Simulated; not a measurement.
## Be2C (Fm-3m):Pd_Be, thermodynamic levels from a 81-atom cell

Aim: at which Fermi levels does Pd_Be in Be2C (Fm-3m) change its charge? The model is a cell of 81 host atoms with 1 Be taken out and 1 Pd put in.

Program: an electronic-structure code. Level of theory: place-levels on PBE runs: charge-transition levels and formation energies with image-charge correction and potential alignment at the atomic sites. Results are calculated unless marked as measured.

Report form: the programs' logs are mostly left out.

## Step 1: The starting structure

The cell holds 81 atoms: 53 Be, 27 C and 1 Pd. Cell: a = 9.182 Å, b = 9.182 Å, c = 9.182 Å, α = 60.0°, β = 60.0°, γ = 60.0°. It derives from Be2C (space group Fm-3m). Nearest the centre at fractional (0.417, 0.417, 0.417): Pd41 at 0.00 Å, C45 at 1.87 Å, C51 at 1.87 Å, C69 at 1.87 Å, C42 at 1.87 Å, Be4 at 2.16 Å, Be13 at 2.16 Å, Be10 at 2.16 Å.

Screening for the image-charge correction: ε∞ = 6.98, ε0 = 14.93, computed on the host (DFPT, PBE).

The cell's shortest repeat is 9.2 Å.

## Step 2: Charge states

Levels follow from differences of total energies between charge states, each relaxed by itself.

Random displacements of about 0.05 Å break the site symmetry at the start, so that the relaxation can reach a distorted minimum if there is one. Forces are taken at the zone centre alone. The cell holds 1 electron more than the neutral one, with a uniform background that keeps it neutral on the whole. The electron count is odd, so at least one spin is unpaired; this run locks the moment at 1 μB.

One of the inputs; charge, spin and start change from state to state.

File qm1_M1.relax/input.yaml:

```yaml
crystal:
  lattice:
    - [0.0, 6.49259117, 6.49259117]
    - [6.49259117, 0.0, 6.49259117]
    - [6.49259117, 6.49259117, 0.0]
  atoms:
    - { symbol: Be, position: [0.25, 0.25, 0.25] }
    - { symbol: Be, position: [0.08333333, 0.08333333, 0.08333333] }
[... 1 atom line left out ...]
    - { symbol: Be, position: [0.25, 0.25, 0.58333333] }
[... 5 atom lines left out ...]
    - { symbol: Be, position: [0.25, 0.58333333, 0.25] }
[... 2 atom lines left out ...]
    - { symbol: Be, position: [0.25, 0.58333333, 0.58333333] }
[... 3 atom lines left out ...]
    - { symbol: Be, position: [0.08333333, 0.41666667, 0.75] }
[... 5 atom lines left out ...]
    - { symbol: Be, position: [0.08333333, 0.75, 0.41666667] }
[... 4 atom lines left out ...]
    - { symbol: Be, position: [0.58333333, 0.25, 0.25] }
[... 2 atom lines left out ...]
    - { symbol: Be, position: [0.58333333, 0.25, 0.58333333] }
[... 3 atom lines left out ...]
    - { symbol: Be, position: [0.41666667, 0.08333333, 0.75] }
[... 1 atom line left out ...]
    - { symbol: Be, position: [0.58333333, 0.58333333, 0.25] }
[... 3 atom lines left out ...]
    - { symbol: Pd, position: [0.41666667, 0.41666667, 0.41666667] }
    - { symbol: C, position: [0.33333333, 0.33333333, 0.33333333] }
[... 1 atom line left out ...]
    - { symbol: Be, position: [0.41666667, 0.41666667, 0.75] }
    - { symbol: C, position: [0.33333333, 0.33333333, 0.66666667] }
[... 1 atom line left out ...]
    - { symbol: Be, position: [0.41666667, 0.75, 0.08333333] }
[... 2 atom lines left out ...]
    - { symbol: Be, position: [0.41666667, 0.75, 0.41666667] }
    - { symbol: C, position: [0.33333333, 0.66666667, 0.33333333] }
[... 7 atom lines left out ...]
    - { symbol: Be, position: [0.75, 0.08333333, 0.41666667] }
[... 5 atom lines left out ...]
    - { symbol: Be, position: [0.75, 0.41666667, 0.08333333] }
[... 2 atom lines left out ...]
    - { symbol: Be, position: [0.75, 0.41666667, 0.41666667] }
    - { symbol: C, position: [0.66666667, 0.33333333, 0.33333333] }
[... 11 atom lines left out ...]
    - { symbol: C, position: [0.66666667, 0.66666667, 0.66666667] }
  host:
    repeats: [3, 3, 3]
    atoms:
      - { symbol: Be, position: [0.75, 0.75, 0.75] }
      - { symbol: Be, position: [0.25, 0.25, 0.25] }
      - { symbol: C, position: [0.0, 0.0, 0.0] }
total_charge: -1
basis:
  ecutwfc: 420
  xc_grid: 2
hamiltonian:
  xc: pbe
kpoints:
  mp_grid: { grid: [1, 1, 1] }
magnetization:
  spin_polarized: true
  initial_magnetization: 1
  spin_locking: { lock_magnetization: hard }
scf:
  occupations: { method: fixed }
  max_iter: 60
output:
  forces: true
  charged_corrections:
    epsilon: 6.98
    static_epsilon: 14.93
    defect_position: [0.416667, 0.416667, 0.416667]
relax:
  f_tol: 0.01
  max_steps: 80
  random_displacement: { amplitude: 0.05, seed: 8942 }
checkpoint:
  write: "../qm1_M1.relax.run"
  compress: false
  write_wavefunctions: true
  write_every: 100000
```

Run with:

```bash
> dft run input.yaml --threads 2 --pin off --max-ram 3768MiB --backend cpu --events-out ev --progress --plain --runs-dir out
```

The relaxed structure is kept and the sampling changed to a 2×2×2 shifted mesh.

The run of this state that the levels use, under PBE:

File qm1_M1.point/input.yaml:

```yaml
crystal:
  checkpoint: "../qm1_M1.relax.run"
  host: checkpoint
total_charge: -1
basis:
  ecutwfc: 420
  xc_grid: 2
hamiltonian:
  xc: pbe
kpoints:
  mp_grid: { grid: [2, 2, 2], shift: [0.5, 0.5, 0.5] }
magnetization:
  spin_polarized: true
  initial_magnetization: 1
  spin_locking: { lock_magnetization: hard }
scf:
  occupations: { method: fermi_dirac, width: 0.01 }
  max_iter: 60
output:
  forces: true
  eigenvalues: true
  charged_corrections:
    epsilon: 6.98
    static_epsilon: 14.93
    defect_position: [0.416667, 0.416667, 0.416667]
  eigenstates: { localisation: true }
  populations: true
  efg: {}
  band_densities: [{ bands: [v1, v1] }, { bands: [c1, c1] }]
  write_density: true
  write_potential: true
  volumetric_format: npy
checkpoint:
  read: "../qm1_M1.relax.run"
  write: "../qm1_M1.point.run"
  compress: false
  write_wavefunctions: false
  write_every: 100000
```

Relaxations under PBE at the zone centre alone; times on 2 threads of Arm Neoverse N1, shared host:

| charge | moment (μB) | occupations | outcome | steps | largest displacement against the far atoms (Å) | time |
| --- | --- | --- | --- | --- | --- | --- |
| −1 | 1 | fixed | converged | 10 | 0.25 | 3.5 min |
| 0 | 0 | fixed | not converged | - | - | 28 s |
| 0 | 0 | fermi-dirac | converged | 14 | 0.25 | 2.1 min |
| +1 | 1 | fixed | converged | 15 | 0.23 | 7.2 min |

Single points under PBE at a 2×2×2 shifted mesh; times on 2 threads of Arm Neoverse N1, shared host:

| charge | moment (μB) | occupations | outcome | time |
| --- | --- | --- | --- | --- |
| −1 | 1 | fermi-dirac | converged | 4.9 min |
| 0 | 0 | fermi-dirac | converged | 2.1 min |
| +1 | 1 | fermi-dirac | converged | 5 min |

Distances (Å) from Pd41 to the nearest atoms after relaxation with PBE:

| charge | moment (μB) | 1. | 2. | 3. | 4. | 5. | 6. |
| --- | --- | --- | --- | --- | --- | --- | --- |
| −1 | 1 | C 2.10 | C 2.11 | C 2.12 | C 2.12 | Be 2.21 | Be 2.21 |
| 0 | 0 | C 2.08 | C 2.11 | C 2.11 | C 2.11 | Be 2.22 | Be 2.22 |
| +1 | 1 | C 2.08 | C 2.09 | C 2.09 | C 2.11 | Be 2.22 | Be 2.23 |

## Step 3: Levels against the band edges, PBE

A charged cell interacts with its images and the background, and its potential has another zero than the host's. place-levels removes the first by a point-charge model, screened by the static dielectric constant since the ions have relaxed around the charge, and the second by comparing potentials at atoms far from the defect.

The host is a run of the defect-free crystal in the same cutoffs, grids and k-points, so that basis and sampling errors cancel in part in the differences. Chemical potentials are energies per atom of Be (hcp) and Pd (fcc), run with the same functional and cutoff.

File levels.point.yaml:

```yaml
host:
  run: host.point.run
states: [qm1_M1.point.run, q0.point.run, qp1_M1.point.run]
geometry_from:
  qm1_M1.point.run: qm1_M1.relax.run
  q0.point.run: q0.relax_smeared.run
  qp1_M1.point.run: qp1_M1.relax.run
chemical_potentials:
  Be:
    energy: -92.76602
    dataset: <sha256 of the dataset>
  Pd:
    energy: -6972.84336
    dataset: "<sha256 of the dataset>"
```

Run with:

```bash
> dft place-levels levels.point.yaml -- --threads 2 --pin off --max-ram 3768MiB
```

The job ended after 2.9 s (2 threads of Arm Neoverse N1, shared host).

Under PBE the gap is 1.17 eV, (+1/0) 0.00 (with band filling), (0/−1) 0.21 eV.

Levels between the charges placed, in eV above the valence top:

|  | gap (eV) | (+1/0) | (0/−1) |
| --- | --- | --- | --- |
| PBE | 1.17 | 0.00 | 0.21 |

Corrections by state:

| charge | moment (μB) | image terms and alignment (eV) | band filling (eV) | ε used | over the lowest of its charge, as the program ranks them, band filling apart (eV) |
| --- | --- | --- | --- | --- | --- |
| +1 | 1.0 | 0.538 | -0.182 | 14.93 | 0.000 |
| 0 | 0.0 | 0.000 | - | - | 0.000 |
| −1 | 1.0 | -0.280 | - | 14.93 | 0.000 |

From the program's caveats on the states, each cut to its opening words:

- charge +1 (1 μB), −1 (1 μB): how wide its charge is, is not read beside other atoms or cores, and a band state would take no correction
- charge +1 (1 μB): a band-filling correction moves a carrier to the host's band edge, which changes its energy by -0.182 eV
- charge +1 (1 μB): the host's ions (past the first shell or, of a walk that freed a part, those that it held) aren't shown at rest: they stand up to 0.095 Å off their sites, 1.00 [...]
- charge +1 (1 μB): its sublattices stand up to 0.0085 Å off the host's, which by the two runs' forces adds about +0.03 eV to its energy against the host's, and moves the band [...]
- charge +1 (1 μB): its displacements don't fall off away from the defect: farther atoms stand 0.014 Å off the host's places
- charge +1 (1 μB): its moments are held at its close (magnetization.spin_locking), by a field of 0.002 eV a Bohr magneton, and its energy and levels are of the state that this [...]
- charge 0: its sublattices stand up to 0.0105 Å off the host's, which by the two runs' forces adds about +0.03 eV to its energy against the host's, and moves the band [...]
- charge 0: its displacements don't fall off away from the defect: farther atoms stand 0.013 Å off the host's places
- charge −1 (1 μB): the host's ions (past the first shell or, of a walk that freed a part, those that it held) aren't shown at rest: they stand up to 0.078 Å off their sites, 0.64 [...]
- charge −1 (1 μB): its moments are held at its close (magnetization.spin_locking), by a field of 0.070 eV a Bohr magneton, and its energy and levels are of the state that this [...]

The host's formation energy from the elements is -0.278 eV per atom; it sets how far the chemical potentials can move.

Limit set by the element alone; other compounds of these elements are not counted. Chemical potentials from the elements' reference states: Be 0.00 eV, C -0.83 eV, Pd 0.00 eV. Formation energies (Be-rich), with the Fermi level at the valence top and at the conduction bottom (gap 1.17 eV):

| charge | at valence top (eV) | at conduction bottom (eV) | correction included (eV) |
| --- | --- | --- | --- |
| +1 | 5.84 | 7.01 | 0.36 |
| 0 | 5.84 | 5.84 | 0.00 |
| −1 | 6.05 | 4.88 | -0.28 |

(Fermi level (eV), lowest formation energy (eV)): (0.00, 5.84), (0.11, 5.84), (0.21, 5.84), (0.32, 5.73), (0.43, 5.63), (0.53, 5.52), (0.64, 5.41), (0.75, 5.31), (0.85, 5.20), (0.96, 5.09), (1.06, 4.99), (1.17, 4.88)

Limit set by the element alone; other compounds of these elements are not counted. Chemical potentials from the elements' reference states: C 0.00 eV, Be -0.42 eV, Pd 0.00 eV. Formation energies (C-rich), with the Fermi level at the valence top and at the conduction bottom (gap 1.17 eV):

| charge | at valence top (eV) | at conduction bottom (eV) | correction included (eV) |
| --- | --- | --- | --- |
| +1 | 5.43 | 6.60 | 0.36 |
| 0 | 5.42 | 5.42 | 0.00 |
| −1 | 5.64 | 4.47 | -0.28 |

| Fermi level (eV) | lowest formation energy (eV) |
| --- | --- |
| 0.00 | 5.42 |
| 0.11 | 5.42 |
| 0.21 | 5.42 |
| 0.32 | 5.32 |
| 0.43 | 5.21 |
| 0.53 | 5.10 |
| 0.64 | 5.00 |
| 0.75 | 4.89 |
| 0.85 | 4.78 |
| 0.96 | 4.68 |
| 1.06 | 4.57 |
| 1.17 | 4.47 |

## Step 4: Placing the levels, LDA

LDA on the same structure is run to see how far the result rests on the functional, though not on the errors that semilocal functionals share; the sampling changes too, to the zone centre alone, so differences hold both changes.

File qm1_M1.lda/input.yaml:

```yaml
crystal:
  checkpoint: "../qm1_M1.relax.run"
  host: checkpoint
total_charge: -1
basis:
  ecutwfc: 420
  xc_grid: 2
hamiltonian:
  xc: lda
kpoints:
  mp_grid: { grid: [1, 1, 1] }
magnetization:
  spin_polarized: true
  initial_magnetization: 1
  spin_locking: { lock_magnetization: hard }
scf:
  occupations: { method: fermi_dirac, width: 0.01 }
  max_iter: 60
output:
  forces: true
  eigenvalues: true
  charged_corrections:
    epsilon: 6.98
    static_epsilon: 14.93
    defect_position: [0.416667, 0.416667, 0.416667]
checkpoint:
  write: "../qm1_M1.lda.run"
  compress: false
  write_wavefunctions: false
  write_every: 100000
```

The job ended after 34 s (2 threads; peak memory 0.95 GiB; 66 s of CPU time).

File levels.lda.yaml:

```yaml
host:
  run: host.lda.run
states: [qm1_M1.lda.run, q0.lda.run, qp1_M1.lda.run]
geometry_from:
  qm1_M1.lda.run: qm1_M1.relax.run
  q0.lda.run: q0.relax_smeared.run
  qp1_M1.lda.run: qp1_M1.relax.run
chemical_potentials:
  Be:
    energy: -88.236879
    dataset: <sha256 of the dataset>
  Pd:
    energy: -6844.5797
    dataset: "<sha256 of the dataset>"
```

Run with:

```bash
> dft place-levels levels.lda.yaml -- --threads 2 --pin off --max-ram 3768MiB
```

Wall time 2.2 s (2 threads).

Under LDA the gap is 1.08 eV, (+1/0) 0.21, (0/−1) 0.47 eV; the stage before (PBE, at other k-points) gave a gap of 1.17 eV and levels within 0.26 eV of these.

## Step 5: Levels against the band edges, PBEsol

PBEsol on the same structure is run to see how far the result rests on the functional, though not on the errors that semilocal functionals share.

qm1_M1.pbesol/input.yaml, as its differences from qm1_M1.lda/input.yaml of step 4:

```diff
@@ -8,3 +8,3 @@
 hamiltonian:
-  xc: lda
+  xc: pbesol
 kpoints:
@@ -26,3 +26,4 @@
 checkpoint:
-  write: "../qm1_M1.lda.run"
+  read: "../qm1_M1.relax.run"
+  write: "../qm1_M1.pbesol.run"
   compress: false
```

Wall time 27 s (2 threads); peak memory 0.99 GiB.

File levels.pbesol.yaml:

```yaml
host:
  run: host.pbesol.run
states: [qm1_M1.pbesol.run, q0.pbesol.run, qp1_M1.pbesol.run]
geometry_from:
  qm1_M1.pbesol.run: qm1_M1.relax.run
  q0.pbesol.run: q0.relax_smeared.run
  qp1_M1.pbesol.run: qp1_M1.relax.run
chemical_potentials:
  Be:
    energy: -90.352386
    dataset: <sha256 of the dataset>
  Pd:
    energy: -6906.641786
    dataset: "<sha256 of the dataset>"
```

Run with:

```bash
> dft place-levels levels.pbesol.yaml -- --threads 2 --pin off --max-ram 3768MiB
```

Elapsed: 2.4 s, on 2 threads.

Under PBEsol the gap is 0.96 eV, (+1/0) 0.21, (0/−1) 0.46 eV; the stage before (LDA) gave a gap of 1.08 eV and levels within 0.01 eV of these.

## Step 6: A changed set-up

A choice is tested by changing it alone.

levels.try0.yaml is levels.point.yaml with these lines changed:

```diff
+epsilon: 500.0
+static_epsilon: 500.0
```

Run with:

```bash
> dft place-levels levels.try0.yaml -- --threads 2 --pin off --max-ram 3768MiB
```

It took 1.1 s on 2 threads of Arm Neoverse N1, shared host.

The change: a very large dielectric constant, which removes the point-charge term and changes the alignment.

Levels in eV above the valence top; the changed ones are not the defect's:

|  | gap (eV) | (+1/0) | (0/−1) |
| --- | --- | --- | --- |
| changed | 1.17 | 0.00 | 0.10 |
| as set up | 1.17 | 0.00 | 0.21 |

The largest shift is 0.11 eV, band-filling terms included.

## Step 7: The ladder

Levels between neighbouring charges, in eV above each run's own valence top:

|  | gap (eV) | (+1/0) | (0/−1) | CPU time a state at this stage (restarts are quicker than cold starts) |
| --- | --- | --- | --- | --- |
| PBE, 2×2×2 shifted mesh | 1.17 | 0.00 | 0.21 | 7.9 min |
| LDA on PBE structures, zone centre alone | 1.08 | 0.21 | 0.47 | 53 s |
| PBEsol on PBE structures, zone centre alone | 0.96 | 0.21 | 0.46 | 47 s |

## Step 8: What came out

```
gap of the host                                                          : 1.17 eV (PBE)
level (plus 1/0)                                                         : 0.00 eV below the valence top (-0.19 eV above the valence top without the band-filling term)
level (0/minus 1)                                                        : 0.21 eV above the valence top
lowest of the charges placed, just above the valence top (0.02 eV)       : 0
lowest of the charges placed, just below the conduction bottom (0.02 eV) : −1
lowest formation energy at mid-gap of the charges run, Be-rich           : 5.47 eV
lowest formation energy at mid-gap of the charges run, C-rich            : 5.05 eV
```

Of the charges placed (−1, 0 and +1), the lowest changes at 0.21 eV (0/−1) above the valence top, in a gap of 1.17 eV. (0/−1) lies nearer to a band edge than the share of the finite-size correction in it (0.28 eV), and that correction holds for a localised charge alone. Charges below −1 were not placed, so these runs say nothing of levels that involve them. States placed: +1 at 1 μB; 0 at 0 μB; −1 at 1 μB. Other spin states or structures, where not listed, weren't placed. The program finds carriers beyond a band edge of the host and adds a band-filling term at charge +1 (-0.18 eV); steps to such a charge show no bound level, and a defect level inside a band would be read the same way. Pd is taken at its element; compounds, which aren't counted here, bound the chemical potentials and would shift these formation energies. Charge 0 ran without spin polarisation alone, with filled and empty levels under 1 eV apart; a triplet, if lower, would move its levels. Limits: PBE makes the gap too small and tends to spread out bound carriers; spin–orbit coupling, which can matter with heavy atoms, is left out; force components of up to 0.70 eV/Å remain in a run at the final settings.

[Logs are printed without paths, hosts, clocks, repeated set-up lines and the standing remarks that a program may print on its own settings, such as how far it seeks lower states.]

[Hosts, paths, dates, database ids (printed as entryN), source tags and the programs' standing remarks are cut or masked in the printed files.]

[Where a table of states has a column of steps, it counts the stored structures, which are thinned; the runs took as many ionic steps or more.]

[A defect's name tells the site on which it was built; relaxed atoms can leave that site.]

[For some hosts the program warned that the k-mesh of the response run may be too coarse for force constants and the static dielectric constant; such warnings are not shown here.]
